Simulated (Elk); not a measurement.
**MgO (Periclase): what the settings do to the optical spectrum**

How far do the settings move the optical read-outs of MgO (Periclase)? The cell comes from an older database entry, whose edges can differ from later determinations, mostly by under a per cent.

Program: Elk 11.2.3 (patched build). Level of theory: DFT, PBE, all-electron APW+lo, Dirac cores, scalar-relativistic bands, independent-particle optical response without local fields. Results are calculated unless marked as measured.

The database entry behind the starting cell differs from later determinations by our own check (about 0.1 % long), so it need not match the best structure at ambient conditions.

## (1) Starting point

It takes space group Fm-3m (No. 225, cubic). The conventional cell has a = 4.217 Å, b = 4.217 Å, c = 4.217 Å, α = 90.00°, β = 90.00°, γ = 90.00°. Nearest to Mg lie 6 O at 2.11 Å. Nearest to O lie 6 Mg at 2.11 Å. Farther neighbours and most contacts between anions are not listed.

## (2) Ground state

The self-consistent density comes first; it also tells whether there is a gap, which decides the occupations and the need for a Drude term.

This step: DFT, PBE, all-electron APW+lo, Dirac cores, scalar-relativistic bands, ground state (Elk 11.2.3 (patched build)).

The input, elk.in:

```
tasks
  0
  120

xctype
  20

nempty
  12

lorbcnd
  .true.

rgkmax
  7.0

swidth
  0.0018375

maxscl
  100

epsengy
  1e-05

sppath
  './'

avec
  0.000000000000 3.984487533773 3.984487533773
  3.984487533773 0.000000000000 3.984487533773
  3.984487533773 3.984487533773 0.000000000000

atoms
  2
  'Mg.in'
  1
  0.000000000000 0.000000000000 0.000000000000   0.000 0.000 0.000
  'O.in'
  1
  0.500000000000 0.500000000000 0.500000000000   0.000 0.000 0.000

ngridk
  14 14 14
```

Started as:

```
$ OMP_NUM_THREADS=4 elk
```

Numbers of over 12 decimals in the logs are rounded to 6 here.

Log:

```text
┌─────────────────────────┐
│ Elk code version 11.2.3 │
└─────────────────────────┘

All units are atomic (Hartree, Bohr, etc.)

┌─────────────────────────────────────────────────┐
│ Ground-state run starting from atomic densities │
└─────────────────────────────────────────────────┘

Lattice vectors :
   0.000000000       3.984487534       3.984487534
   3.984487534       0.000000000       3.984487534
   3.984487534       3.984487534       0.000000000

Reciprocal lattice vectors :
 -0.7884558872      0.7884558872      0.7884558872
[...]
Charges :
 core                        :    4.000000000
 valence                     :    16.00000000
 interstitial                :    1.634118067
 muffin-tins (core leakage)
  species : 1 (Mg)
   atom 1                    :    10.62829688     ( -0.9785483535E-07)
  species : 2 (O)
   atom 1                    :    7.737585055     ( -0.2666987484E-06)
 total in muffin-tins        :    18.36588193
 total calculated charge     :    19.99991616
 total charge                :    20.00000000
 error                       :   0.8383622196E-04

┌──────────────────────────────┐
│ Self-consistent loop stopped │
└──────────────────────────────┘

Wrote STATE.OUT
[key lines of the parts left out:]
total energy                :     -275.71375474839
```

Elapsed: 16 s, on 4 threads of Arm Neoverse N1, shared host; peak memory 0.07 GiB.

Read-outs, printed or worked out from the files:

- total energy: -275.7 Ha
- Fermi energy: 4.991 eV
- DOS at the Fermi level: 2.00e-9 states/eV/cell
- gap on the k-mesh: 4.762 eV
- direct gap on the mesh: 4.762 eV

There is a gap, 4.76 eV on this mesh (points off the mesh can give less), so no carriers' term is needed.

## (3) Independent particles

With the density converged, the vertical transitions are summed over the zone.

This step: DFT, PBE, all-electron APW+lo, Dirac cores, scalar-relativistic bands, independent-particle optical response without local fields (Elk 11.2.3 (patched build)).

Edit elk.in of step 2 so:

```diff
@@ -1,4 +1,6 @@
 tasks
-  0
-  120
+  121
+
+optcomp
+  1 1
 
@@ -17,9 +19,7 @@
 swidth
-  0.0018375
+  0.0055124
 
-maxscl
-  100
-
-epsengy
-  1e-05
+wplot
+  400 100 0
+  0.0 0.51449
```

Started as:

```
$ OMP_NUM_THREADS=4 elk
```

Log:

```text
┌─────────────────────────────────┐
│ Elk code version 11.2.3 started │
└─────────────────────────────────┘

Info(readinput): the functional depends on the density's gradient
 muffin-tin radial points multiplied by    2.00000
 (not where nrmtscf is given)

┌────────────────────┐
│ Current task : 121 │
└────────────────────┘
Info(checkmt): changed muffin-tin radius of species 1 (Mg) from   2.2000 to   2.1640
Info(checkmt): changed muffin-tin radius of species 2 (O) from   1.8000 to   1.7705

Info(dielectric):
 dielectric tensor written to EPSILON_ij.OUT
 optical conductivity written to SIGMA_ij.OUT
 for components
  i = 1, j = 1

┌──────────────────┐
│ Elk code stopped │
└──────────────────┘
```

It took 4.2 s on 4 threads; peak memory 0.03 GiB; 17 s of CPU time.

This step gave:

- electronic dielectric constant ε∞, mean over x, y and z (by symmetry where fewer were run): 3.154
- main peak of Im epsilon, first axis: 11.10 eV

The Im ε, E ∥ x has structure finer than the step of the table below, so its rows give means over 0.25 eV, whole bins alone (the curve runs from 0 to 14.0 eV). Peaks (eV: height): 8.960: 3.56, 10.220: 3.40, 11.095: 5.46.

Values under the direct gap are tails of Lorentzian lines. The Im ε, E ∥ x by photon energy; means over each step:

```tsv
photon energy (eV)	Im ε, E ∥ x
0.25	0.00153
0.50	0.00308
0.75	0.00467
1.00	0.00632
1.25	0.00805
1.50	0.00989
1.75	0.0119
2.00	0.0140
2.25	0.0164
2.50	0.0191
2.75	0.0223
3.00	0.0259
3.25	0.0304
3.50	0.0360
3.75	0.0435
4.00	0.0544
4.25	0.0725
4.50	0.115
4.75	0.224
5.00	0.422
5.25	0.674
5.50	0.669
5.75	0.840
6.00	1.15
6.25	0.743
6.50	1.01
6.75	1.35
7.00	1.37
7.25	1.08
7.50	1.47
7.75	1.71
8.00	1.77
8.25	2.16
8.50	2.80
8.75	2.92
9.00	3.44
9.25	2.87
9.50	3.04
9.75	2.74
10.00	2.74
10.25	3.23
10.50	2.71
10.75	3.43
11.00	5.08
11.25	5.03
11.50	4.28
11.75	3.38
12.00	3.14
12.25	3.30
12.50	2.98
12.75	2.70
13.00	2.58
13.25	2.52
13.50	2.13
13.75	2.33
```

## (4) Scissors of 0.25 eV

The gap is opened by hand; the transitions move up and the static response falls.

Edit elk.in of step 3 so:

```diff
@@ -25,2 +25,5 @@
 
+scissor
+  0.009187
+
 sppath
```

Started as:

```
$ OMP_NUM_THREADS=4 elk
```

Log:

```text
┌─────────────────────────────────┐
│ Elk code version 11.2.3 started │
└─────────────────────────────────┘

Info(readinput): the functional depends on the density's gradient
 muffin-tin radial points multiplied by    2.00000
 (not where nrmtscf is given)

┌────────────────────┐
│ Current task : 121 │
└────────────────────┘
Info(checkmt): changed muffin-tin radius of species 1 (Mg) from   2.2000 to   2.1640
Info(checkmt): changed muffin-tin radius of species 2 (O) from   1.8000 to   1.7705

Info(dielectric):
 dielectric tensor written to EPSILON_ij.OUT
 optical conductivity written to SIGMA_ij.OUT
 for components
  i = 1, j = 1

┌──────────────────┐
│ Elk code stopped │
└──────────────────┘
```

The job ended after 4.2 s (4 threads; peak memory 0.03 GiB; 17 s of CPU time).

Read-outs, printed or worked out from the files:

- electronic dielectric constant ε∞, mean over x, y and z (by symmetry where fewer were run): 3.107
- main peak of Im epsilon, first axis: 11.35 eV

The Im ε has structure finer than the step of the table below, so its rows give means over 0.5 eV, whole bins alone (the curve runs from 0 to 14.0 eV). Peaks (eV: height): base run 8.96: 3.56, 10.22: 3.40, 11.10: 5.46; scissors of 0.25 eV 9.20: 3.56, 10.46: 3.40, 11.34: 5.46.

The runs together. Im ε against photon energy; means over each step:

```tsv
photon energy (eV)	base run	scissors of 0.25 eV
0.5	0.00309	0.00283
1.0	0.00633	0.00578
1.5	0.00990	0.00901
2.0	0.0141	0.0127
2.5	0.0192	0.0172
3.0	0.0260	0.0230
3.5	0.0363	0.0311
4.0	0.0553	0.0444
4.5	0.126	0.0756
5.0	0.444	0.225
5.5	0.706	0.626
6.0	0.987	0.880
6.5	1.01	0.886
7.0	1.28	1.33
7.5	1.44	1.21
8.0	1.81	1.69
8.5	2.66	2.19
9.0	3.21	3.06
9.5	2.96	3.06
10.0	2.87	2.75
10.5	2.89	3.05
11.0	4.81	3.56
11.5	4.25	4.96
12.0	3.18	3.49
12.5	3.01	3.21
13.0	2.61	2.71
13.5	2.22	2.46
```

ε∞ goes from 3.15 to 3.11 and the main peak goes from 11.1 to 11.3 eV, at about the same cost with the bands' step included (this step alone took 4.2 s, against 4.2 s).

## (5) Scissors of 0.5 eV

Edit elk.in of step 4 so:

```diff
@@ -26,3 +26,3 @@
 scissor
-  0.009187
+  0.018375
```

Started as:

```
$ OMP_NUM_THREADS=4 elk
```

Log:

```text
┌─────────────────────────────────┐
│ Elk code version 11.2.3 started │
└─────────────────────────────────┘

Info(readinput): the functional depends on the density's gradient
 muffin-tin radial points multiplied by    2.00000
 (not where nrmtscf is given)

┌────────────────────┐
│ Current task : 121 │
└────────────────────┘
Info(checkmt): changed muffin-tin radius of species 1 (Mg) from   2.2000 to   2.1640
Info(checkmt): changed muffin-tin radius of species 2 (O) from   1.8000 to   1.7705

Info(dielectric):
 dielectric tensor written to EPSILON_ij.OUT
 optical conductivity written to SIGMA_ij.OUT
 for components
  i = 1, j = 1

┌──────────────────┐
│ Elk code stopped │
└──────────────────┘
```

Elapsed: 4.2 s, on 4 threads; peak memory 0.03 GiB.

Numbers from this step:

```
electronic dielectric constant ε∞, mean over x, y and z (by symmetry where fewer were run) : 3.062
main peak of Im epsilon, first axis                                                        : 11.60 eV
```

The Im ε has structure finer than the step of the table below, so its rows give means over 0.5 eV, whole bins alone (the curve runs from 0 to 14.0 eV). Peaks (eV: height): base run 8.96: 3.56, 10.22: 3.40, 11.10: 5.46; scissors of 0.5 eV 9.48: 3.56, 10.71: 3.40, 11.59: 5.46.

The runs together. Im ε against photon energy; means over each step:

```tsv
photon energy (eV)	base run	scissors of 0.5 eV
0.5	0.00309	0.00260
1.0	0.00633	0.00531
1.5	0.00990	0.00824
2.0	0.0141	0.0116
2.5	0.0192	0.0155
3.0	0.0260	0.0205
3.5	0.0363	0.0272
4.0	0.0553	0.0373
4.5	0.126	0.0562
5.0	0.444	0.127
5.5	0.706	0.445
6.0	0.987	0.707
6.5	1.01	0.987
7.0	1.28	1.01
7.5	1.44	1.28
8.0	1.81	1.44
8.5	2.66	1.81
9.0	3.21	2.67
9.5	2.96	3.21
10.0	2.87	2.96
10.5	2.89	2.87
11.0	4.81	2.89
11.5	4.25	4.81
12.0	3.18	4.25
12.5	3.01	3.18
13.0	2.61	3.01
13.5	2.22	2.61
```

ε∞ goes from 3.15 to 3.06 and the main peak goes from 11.1 to 11.6 eV, at about the same cost with the bands' step included (this step alone took 4.2 s, against 4.2 s).

## (6) Scissors of 0.75 eV

Edit elk.in of step 5 so:

```diff
@@ -26,3 +26,3 @@
 scissor
-  0.018375
+  0.027562
```

Started as:

```
$ OMP_NUM_THREADS=4 elk
```

Log:

```text
┌─────────────────────────────────┐
│ Elk code version 11.2.3 started │
└─────────────────────────────────┘

Info(readinput): the functional depends on the density's gradient
 muffin-tin radial points multiplied by    2.00000
 (not where nrmtscf is given)

┌────────────────────┐
│ Current task : 121 │
└────────────────────┘
Info(checkmt): changed muffin-tin radius of species 1 (Mg) from   2.2000 to   2.1640
Info(checkmt): changed muffin-tin radius of species 2 (O) from   1.8000 to   1.7705

Info(dielectric):
 dielectric tensor written to EPSILON_ij.OUT
 optical conductivity written to SIGMA_ij.OUT
 for components
  i = 1, j = 1

┌──────────────────┐
│ Elk code stopped │
└──────────────────┘
```

It took 4.2 s on 4 threads; peak memory 0.03 GiB; 17 s of CPU time.

Read-outs, printed or worked out from the files:

| Property | Result |
| --- | --- |
| electronic dielectric constant ε∞, mean over x, y and z (by symmetry where fewer were run) | 3.019 |
| main peak of Im epsilon, first axis | 11.85 eV |

The Im ε has structure finer than the step of the table below, so its rows give means over 0.5 eV, whole bins alone (the curve runs from 0 to 14.0 eV). Peaks (eV: height): base run 8.96: 3.56, 10.22: 3.40, 11.10: 5.46; scissors of 0.75 eV 9.73: 3.56, 10.96: 3.40, 11.83: 5.45.

The runs together. Table of Im ε by photon energy; means over each step:

```tsv
photon energy (eV)	base run	scissors of 0.75 eV
0.5	0.00309	0.00240
1.0	0.00633	0.00488
1.5	0.00990	0.00756
2.0	0.0141	0.0106
2.5	0.0192	0.0141
3.0	0.0260	0.0184
3.5	0.0363	0.0240
4.0	0.0553	0.0321
4.5	0.126	0.0453
5.0	0.444	0.0763
5.5	0.706	0.226
6.0	0.987	0.626
6.5	1.01	0.881
7.0	1.28	0.886
7.5	1.44	1.33
8.0	1.81	1.21
8.5	2.66	1.69
9.0	3.21	2.19
9.5	2.96	3.06
10.0	2.87	3.06
10.5	2.89	2.75
11.0	4.81	3.05
11.5	4.25	3.56
12.0	3.18	4.96
12.5	3.01	3.49
13.0	2.61	3.21
13.5	2.22	2.71
```

ε∞ goes from 3.15 to 3.02 and the main peak goes from 11.1 to 11.8 eV, at about the same cost with the bands' step included (this step alone took 4.2 s, against 4.2 s).

## (7) Scissors of 1 eV

Edit elk.in of step 6 so:

```diff
@@ -26,3 +26,3 @@
 scissor
-  0.027562
+  0.036749
```

Started as:

```
$ OMP_NUM_THREADS=4 elk
```

Log:

```text
┌─────────────────────────────────┐
│ Elk code version 11.2.3 started │
└─────────────────────────────────┘

Info(readinput): the functional depends on the density's gradient
 muffin-tin radial points multiplied by    2.00000
 (not where nrmtscf is given)

┌────────────────────┐
│ Current task : 121 │
└────────────────────┘
Info(checkmt): changed muffin-tin radius of species 1 (Mg) from   2.2000 to   2.1640
Info(checkmt): changed muffin-tin radius of species 2 (O) from   1.8000 to   1.7705

Info(dielectric):
 dielectric tensor written to EPSILON_ij.OUT
 optical conductivity written to SIGMA_ij.OUT
 for components
  i = 1, j = 1

┌──────────────────┐
│ Elk code stopped │
└──────────────────┘
```

Wall time 4.2 s (4 threads); peak memory 0.03 GiB; 17 s of CPU time.

Read-outs, printed or worked out from the files:

```
electronic dielectric constant ε∞, mean over x, y and z (by symmetry where fewer were run) : 2.978
main peak of Im epsilon, first axis                                                        : 12.10 eV
```

The Im ε has structure finer than the step of the table below, so its rows give means over 0.5 eV, whole bins alone (the curve runs from 0 to 14.0 eV). Peaks (eV: height): base run 8.96: 3.56, 10.22: 3.40, 11.10: 5.46; scissors of 1 eV 9.97: 3.56, 11.20: 3.39, 12.11: 5.45.

The runs together. Im ε against photon energy; means over each step:

```tsv
photon energy (eV)	base run	scissors of 1 eV
0.5	0.00309	0.00222
1.0	0.00633	0.00451
1.5	0.00990	0.00696
2.0	0.0141	0.00970
2.5	0.0192	0.0129
3.0	0.0260	0.0167
3.5	0.0363	0.0215
4.0	0.0553	0.0281
4.5	0.126	0.0381
5.0	0.444	0.0569
5.5	0.706	0.128
6.0	0.987	0.446
6.5	1.01	0.707
7.0	1.28	0.988
7.5	1.44	1.01
8.0	1.81	1.28
8.5	2.66	1.44
9.0	3.21	1.81
9.5	2.96	2.67
10.0	2.87	3.21
10.5	2.89	2.96
11.0	4.81	2.87
11.5	4.25	2.89
12.0	3.18	4.81
12.5	3.01	4.25
13.0	2.61	3.18
13.5	2.22	3.01
```

ε∞ goes from 3.15 to 2.98 and the main peak goes from 11.1 to 12.1 eV, at about the same cost with the bands' step included (this step alone took 4.2 s, against 4.2 s).

## (8) Scissors of 1.5 eV

A scissors shift moves all empty bands up rigidly, as a cheap stand-in for the quasiparticle correction.

Edit elk.in of step 7 so:

```diff
@@ -26,3 +26,3 @@
 scissor
-  0.036749
+  0.055124
```

Started as:

```
$ OMP_NUM_THREADS=4 elk
```

Log:

```text
┌─────────────────────────────────┐
│ Elk code version 11.2.3 started │
└─────────────────────────────────┘

Info(readinput): the functional depends on the density's gradient
 muffin-tin radial points multiplied by    2.00000
 (not where nrmtscf is given)

┌────────────────────┐
│ Current task : 121 │
└────────────────────┘
Info(checkmt): changed muffin-tin radius of species 1 (Mg) from   2.2000 to   2.1640
Info(checkmt): changed muffin-tin radius of species 2 (O) from   1.8000 to   1.7705

Info(dielectric):
 dielectric tensor written to EPSILON_ij.OUT
 optical conductivity written to SIGMA_ij.OUT
 for components
  i = 1, j = 1

┌──────────────────┐
│ Elk code stopped │
└──────────────────┘
```

It took 4.2 s on 4 threads; peak memory 0.03 GiB; 17 s of CPU time.

Numbers from this step:

- electronic dielectric constant ε∞, mean over x, y and z (by symmetry where fewer were run): 2.902
- main peak of Im epsilon, first axis: 12.60 eV

The Im ε has structure finer than the step of the table below, so its rows give means over 0.5 eV, whole bins alone (the curve runs from 0 to 14.0 eV). Peaks (eV: height): base run 8.96: 3.56, 10.22: 3.40, 11.10: 5.46; scissors of 1.5 eV 10.46: 3.57, 11.72: 3.40, 12.60: 5.46.

The runs together. Table of Im ε by photon energy; means over each step:

```tsv
photon energy (eV)	base run	scissors of 1.5 eV
0.5	0.00309	0.00191
1.0	0.00633	0.00388
1.5	0.00990	0.00596
2.0	0.0141	0.00825
2.5	0.0192	0.0108
3.0	0.0260	0.0139
3.5	0.0363	0.0176
4.0	0.0553	0.0223
4.5	0.126	0.0288
5.0	0.444	0.0388
5.5	0.706	0.0575
6.0	0.987	0.128
6.5	1.01	0.446
7.0	1.28	0.708
7.5	1.44	0.988
8.0	1.81	1.01
8.5	2.66	1.28
9.0	3.21	1.44
9.5	2.96	1.81
10.0	2.87	2.67
10.5	2.89	3.21
11.0	4.81	2.96
11.5	4.25	2.87
12.0	3.18	2.89
12.5	3.01	4.81
13.0	2.61	4.25
13.5	2.22	3.18
```

ε∞ goes from 3.15 to 2.90 and the main peak goes from 11.1 to 12.6 eV, at about the same cost with the bands' step included (this step alone took 4.2 s, against 4.2 s).

(Continued in part 2 of 2.)

[Machine, clock and banner lines and Python warnings are left out of the logs.]

[Logs are printed without paths, hosts, clocks, repeated set-up lines and the standing remarks that a program may print on its own settings, such as how far it seeks lower states.]

[Hosts, paths, dates, database ids (printed as entryN), source tags and the programs' standing remarks are cut or masked in the printed files.]
